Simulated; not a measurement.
# Charge state +1 of Ba_Sr in SrAl2S4 (Cccm)

How does the lattice of SrAl2S4 (Cccm) respond to Ba_Sr at charge +1, and which states lie at the filling edge? The model is a cell of 56 host atoms with 1 Sr taken out and 1 Ba put in.

Calculated with an electronic-structure code; plane-wave PAW DFT, PBEsol and LDA; relaxation and single points of a defect supercell at fixed charge in a uniform background.

Report form: the programs' logs are mostly left out.

## Step 1: The structure

The cell holds 56 atoms: 7 Sr, 1 Ba, 16 Al and 32 S. Its edges and angles: a = 14.695 Å, b = 11.978 Å, c = 11.937 Å, α = 75.8°, β = 52.2°, γ = 52.0°. It derives from SrAl2S4 (space group Cccm). Nearest the centre at fractional (0.875, 0.375, 0.125): Ba3 at 0.00 Å, S38 at 3.07 Å, S35 at 3.07 Å, S27 at 3.07 Å, S31 at 3.07 Å, S45 at 3.11 Å, S44 at 3.11 Å, S43 at 3.11 Å. The cell carries charge +1.

Screening for the image-charge correction: ε∞ = (5.15, 4.65, 4.64), ε0 = (9.32, 8.46, 7.92), computed on the host (DFPT, PBEsol).

The cell's shortest repeat is 11.8 Å.

The run is spin-polarised, with the moment locked to 1 μB.

## Step 2: Relaxation, PBEsol

The atoms start from small random displacements, which break the site symmetry. Forces are taken at the zone centre alone. The cell holds 1 electron fewer than the neutral one, with a uniform background that keeps it neutral on the whole. The electron count is odd, so at least one spin is unpaired; this run locks the moment at 1 μB.

File qp1_M1.relax/input.yaml:

```yaml
crystal:
  lattice:
    - [0.0, 10.36681651, 10.41477529]
    - [5.9170856, 0.0, 10.41477529]
    - [5.9170856, 10.36681651, 0.0]
  atoms:
    - { symbol: Sr, position: [0.375, 0.875, 0.125] }
    - { symbol: Sr, position: [0.375, 0.875, 0.625] }
    - { symbol: Sr, position: [0.875, 0.375, 0.125] }
    - { symbol: Sr, position: [0.875, 0.375, 0.625] }
    - { symbol: Sr, position: [0.125, 0.625, 0.375] }
    - { symbol: Sr, position: [0.125, 0.625, 0.875] }
    - { symbol: Sr, position: [0.625, 0.125, 0.375] }
    - { symbol: Sr, position: [0.625, 0.125, 0.875] }
[... 44 atom lines left out ...]
    - { symbol: S, position: [0.41743095, 0.41743095, 0.33256905] }
    - { symbol: S, position: [0.41743095, 0.41743095, 0.83256905] }
    - { symbol: S, position: [0.91743095, 0.91743095, 0.33256905] }
    - { symbol: S, position: [0.91743095, 0.91743095, 0.83256905] }
  supercell: [1, 1, 1]
  defects: [{ substitution: { at: 2, symbol: Ba } }]
total_charge: 1
basis:
  ecutwfc: 420
  xc_grid: 2
hamiltonian:
  xc: pbesol
kpoints:
  mp_grid: { grid: [1, 1, 1] }
magnetization:
  spin_polarized: true
  initial_magnetization: 1
  spin_locking: { lock_magnetization: hard }
scf:
  occupations: { method: fixed }
  max_iter: 60
output:
  forces: true
  charged_corrections: { epsilon: [5.15, 4.65, 4.64], static_epsilon: [9.32, 8.46, 7.92] }
relax:
  f_tol: 0.02
  max_steps: 80
  random_displacement: { seed: 7629 }
checkpoint:
  write: "../qp1_M1.relax.run"
  compress: false
  write_wavefunctions: true
  write_every: 100000
```

The run is started by

```bash
$ dft run input.yaml --threads 4 --pin off --max-ram 6594MiB --backend cpu --events-out ev --progress --plain --runs-dir out
```

Wall time 2.4 min (4 threads of Arm Neoverse V2, shared host); peak memory 2 GiB; 9.5 min of CPU time.

Step by step:

| step | energy less that of the first step (eV) | largest force component (eV/Å) |
| --- | --- | --- |
| 1 | 0.0000 | 1.4263 |
| 2 | -0.9398 | 0.7398 |
| 3 | -1.2749 | 0.0830 |
| 4 | -1.2805 | 0.0178 |
| 5 | -1.2805 | 0.0178 |
| 6 | -1.2808 | 0.0061 |
| 7 | -1.2809 | 0.0064 |
| 8 | -1.2813 | 0.0147 |
| 9 | -1.2809 | 0.0293 |
| 10 | -1.2817 | 0.0135 |
| 11 | -1.2809 | 0.0183 |
| 12 | -1.2822 | 0.0076 |
| 13 | -1.2822 | 0.0056 |

Relaxation steps 9, 11 were tried and not accepted.

The atoms that moved most (Å, from the sites as typed, ahead of the random displacement, the mean shift of all atoms taken out):

| atom | dx | dy | dz | length |
| --- | --- | --- | --- | --- |
| S38 | -0.004 | 0.032 | 0.095 | 0.100 |
| S27 | -0.004 | -0.032 | -0.094 | 0.100 |
| S47 | -0.009 | -0.079 | -0.040 | 0.089 |
| S43 | -0.010 | 0.079 | 0.039 | 0.089 |
| S31 | 0.004 | 0.029 | -0.068 | 0.075 |
| S35 | 0.004 | -0.028 | 0.068 | 0.074 |
| Al21 | 0.003 | 0.029 | 0.054 | 0.061 |
| Al11 | 0.003 | -0.029 | -0.053 | 0.061 |

The largest force component ends at 0.0056 eV/Å, within the tolerance of 0.02 eV/Å. The energy fell by 1.28 eV, counted from the randomly displaced start.

Neighbours of Ba3 at the end:

| atom | distance (Å) |
| --- | --- |
| S35 | 3.143 |
| S31 | 3.144 |
| S44 | 3.161 |
| S45 | 3.161 |
| S27 | 3.166 |
| S38 | 3.166 |
| S43 | 3.185 |
| S47 | 3.186 |

## Step 3: Levels and charges at this geometry

This run also reports how far each state near the gap is spread, and the spin density at the nuclei.

File qp1_M1.point/input.yaml:

```yaml
crystal:
  checkpoint: "../qp1_M1.relax.run"
  host: checkpoint
total_charge: 1
basis:
  ecutwfc: 420
  xc_grid: 2
hamiltonian:
  xc: pbesol
kpoints:
  mp_grid: { grid: [1, 1, 1] }
magnetization:
  spin_polarized: true
  initial_magnetization: 1
  spin_locking: { lock_magnetization: hard }
scf:
  occupations: { method: fixed }
  max_iter: 60
output:
  forces: true
  eigenvalues: true
  charged_corrections:
    epsilon: [5.15, 4.65, 4.64]
    static_epsilon: [9.32, 8.46, 7.92]
    defect_position: [0.875, 0.375, 0.125]
  eigenstates: { localisation: true }
  populations: true
  efg: {}
checkpoint:
  read: "../qp1_M1.relax.run"
  write: "../qp1_M1.point.run"
  compress: false
  write_wavefunctions: false
  write_every: 100000
```

Elapsed: 15 s, on 4 threads; peak memory 1.9 GiB; 54 s of CPU time.

From eigenstates.tsv, first k-point; energies on the run's zero. The participation number counts the atoms that a state is spread over, of 56; bands count from 0.

| spin | band | energy (eV) | occupation | participation | largest share on | share |
| --- | --- | --- | --- | --- | --- | --- |
| down | 153 | 4.035 | 1.00 | 26.9 | S47 | 0.06 |
| down | 154 | 4.249 | 1.00 | 41.7 | S52 | 0.03 |
| down | 155 | 4.366 | 1.00 | 37.5 | S48 | 0.03 |
| down | 156 | 4.413 | 1.00 | 37.5 | S56 | 0.03 |
| down | 157 | 4.441 | 1.00 | 37.8 | S31 | 0.04 |
| down | 158 | 4.476 | 1.00 | 37.4 | S36 | 0.03 |
| down | 159 | 4.511 | 0.00 | 37.7 | S38 | 0.04 |
| down | 160 | 8.341 | 0.00 | 39.2 | Ba3 | 0.06 |
| down | 161 | 8.471 | 0.00 | 50.6 | Ba3 | 0.04 |
| down | 162 | 8.479 | 0.00 | 55.1 | Sr5 | 0.02 |
| down | 163 | 8.714 | 0.00 | 45.9 | Sr7 | 0.03 |
| up | 154 | 4.234 | 1.00 | 41.8 | S52 | 0.03 |
| up | 155 | 4.338 | 1.00 | 37.5 | S48 | 0.03 |
| up | 156 | 4.391 | 1.00 | 37.5 | S56 | 0.03 |
| up | 157 | 4.427 | 1.00 | 37.7 | S31 | 0.04 |
| up | 158 | 4.427 | 1.00 | 37.5 | S36 | 0.03 |
| up | 159 | 4.453 | 1.00 | 37.8 | S27 | 0.04 |
| up | 160 | 8.336 | 0.00 | 39.3 | Ba3 | 0.06 |
| up | 161 | 8.465 | 0.00 | 50.5 | Ba3 | 0.04 |
| up | 162 | 8.470 | 0.00 | 55.0 | Sr5 | 0.03 |
| up | 163 | 8.705 | 0.00 | 45.9 | Sr7 | 0.03 |
| up | 164 | 8.713 | 0.00 | 45.6 | Sr2 | 0.03 |

Under PBEsol at the zone centre alone, the highest filled state is spin down, spread over 37 of 56 atoms, and the lowest empty one, 0.03 eV above it, is spin down, spread over 38 of 56 atoms.

Valence electrons by atom (Löwdin), nearest atoms first, with the excess over far atoms of the same element, which can also hold differences between inequivalent host sites (the log counts sites from 0):

| atom | distance from the centre (Å) | electrons | excess |
| --- | --- | --- | --- |
| Ba3 | 0.01 | 8.254 | - |
| S35 | 3.14 | 6.554 | 0.008 |
| S31 | 3.15 | 6.555 | 0.008 |
| S44 | 3.16 | 6.550 | 0.004 |
| S38 | 3.16 | 6.549 | 0.002 |
| S45 | 3.17 | 6.550 | 0.004 |
| S27 | 3.17 | 6.549 | 0.003 |
| S47 | 3.18 | 6.546 | -0.001 |

The atoms' spheres hold 0.64 of the 1 μB, none over 0.03 μB.

Contact couplings A = (2/3) μ0 ge μB gN μN ρs / (2S h), for each element's most abundant magnetic isotope:

| atom | isotope | distance from the centre (Å) | contact spin density (e/Å³) | A (MHz) |
| --- | --- | --- | --- | --- |
| Al21 | 27Al | 3.82 | -0.0289 | -5.0 |
| Al11 | 27Al | 3.82 | -0.0289 | -5.0 |
| Al14 | 27Al | 7.00 | -0.0275 | -4.8 |
| Al17 | 27Al | 6.99 | -0.0275 | -4.8 |
| Al19 | 27Al | 4.67 | -0.0275 | -4.7 |
| Al13 | 27Al | 4.67 | -0.0274 | -4.7 |
| Al22 | 27Al | 4.67 | -0.0266 | -4.6 |
| Al9 | 27Al | 4.68 | -0.0266 | -4.6 |
| Al18 | 27Al | 4.68 | -0.0263 | -4.5 |
| Al16 | 27Al | 4.69 | -0.0262 | -4.5 |

## Step 4: Single point, LDA

LDA on the same structure is run to see how far the result rests on the functional, though not on the errors that semilocal functionals share.

File qp1_M1.lda/input.yaml:

```yaml
crystal:
  checkpoint: "../qp1_M1.relax.run"
  host: checkpoint
total_charge: 1
basis:
  ecutwfc: 420
  xc_grid: 2
hamiltonian:
  xc: lda
kpoints:
  mp_grid: { grid: [1, 1, 1] }
magnetization:
  spin_polarized: true
  initial_magnetization: 1
  spin_locking: { lock_magnetization: hard }
scf:
  occupations: { method: fermi_dirac, width: 0.01 }
  max_iter: 60
output:
  forces: true
  eigenvalues: true
  charged_corrections:
    epsilon: [5.15, 4.65, 4.64]
    static_epsilon: [9.32, 8.46, 7.92]
    defect_position: [0.875, 0.375, 0.125]
checkpoint:
  write: "../qp1_M1.lda.run"
  compress: false
  write_wavefunctions: false
  write_every: 100000
```

It took 20 s on 4 threads; peak memory 1.9 GiB.

Under LDA at the zone centre alone the largest force component on this structure is 0.14 eV/Å, so it isn't at rest in these settings. Filled and empty levels lie 0.03 eV apart, against 0.03 eV under PBEsol at the same k-points.

The atoms' spheres hold 0.63 of the 1 μB, none over 0.03 μB.

From the caveats of place-levels on the PBEsol run of this state at the zone centre alone, each cut to its opening words:

- charge +1 (1 μB): how wide its charge is, is not read beside other atoms or cores, and a band state would take no correction
- charge +1 (1 μB): its only k-point is the zone centre, where a defect's energies can be off by tenths of an eV or more
- charge +1 (1 μB): a band-filling correction moves a carrier to the host's band edge, which changes its energy by -0.164 eV
- charge +1 (1 μB): its displacements don't fall off away from the defect: farther atoms stand 0.026 Å off the host's places

## Step 5: What came out

```yaml
charge: +1
total_moment: 1.00 μB, locked in the input
energy_gained_in_the_first_finished_relaxation_of_this_state_as_set_up: 1.28 eV, from the randomly displaced start
largest_displacement_from_the_ideal_sites_pbesol: 0.10 Å
neighbours_of_ba3_pbesol: S 3.14, S 3.14, S 3.16, S 3.16, S 3.17, S 3.17, S 3.19, S 3.19 Å
move_of_ba3_off_its_site: 0.00 Å
highest_filled_state_at_the_first_k_point: spin down, spread over 37 of 56 atoms
lowest_empty_state_at_the_first_k_point: 0.03 eV above it, spin down, spread over 38 of 56 atoms
```

At charge +1 the cell relaxes by 1.28 eV from its start (a figure that depends in part on that start) in its first finished relaxation; after the last one (PBEsol) atoms stand up to 0.10 Å from the ideal sites; at the first k-point the highest filled state is spread over 37 of 56 atoms and the lowest empty one lies 0.03 eV above it. place-levels (PBEsol) holds charge +1 at 1 μB, and puts (+1/0) at -0.01 eV (with band filling) above the valence top, with a gap of 3.80 eV. The energy fell by 1.282 eV from the randomly displaced start; against the sites as typed, S38 ends farthest off, by 0.10 Å, once the mean shift is taken out. Under PBEsol at the zone centre alone, the place-levels run that reads this state adds a band-filling term of -0.16 eV, which it does where it finds carriers beyond a band edge of the host. Under PBEsol the spin or a carrier reads as spread out; as far as it is, those hyperfine couplings shrink as the cell grows and aren't those of a centre alone. Under LDA at the zone centre alone, the place-levels run that reads this state adds a band-filling term of -0.17 eV, which it does where it finds carriers beyond a band edge of the host. Keep in mind: sampling at the zone centre alone can move energies of charged and open-shell states by tenths of an eV or more in cells of this size; PBEsol makes the gap too small and tends to spread out bound carriers; spin–orbit coupling, which can matter with heavy atoms, is left out.

[Logs are printed without paths, hosts, clocks, repeated set-up lines and the standing remarks that a program may print on its own settings, such as how far it seeks lower states.]

[Hosts, paths, dates, database ids (printed as entryN), source tags and the programs' standing remarks are cut or masked in the printed files.]

[A defect's name tells the site on which it was built; relaxed atoms can leave that site.]

[For some hosts the program warned that the k-mesh of the response run may be too coarse for force constants and the static dielectric constant; such warnings are not shown here.]
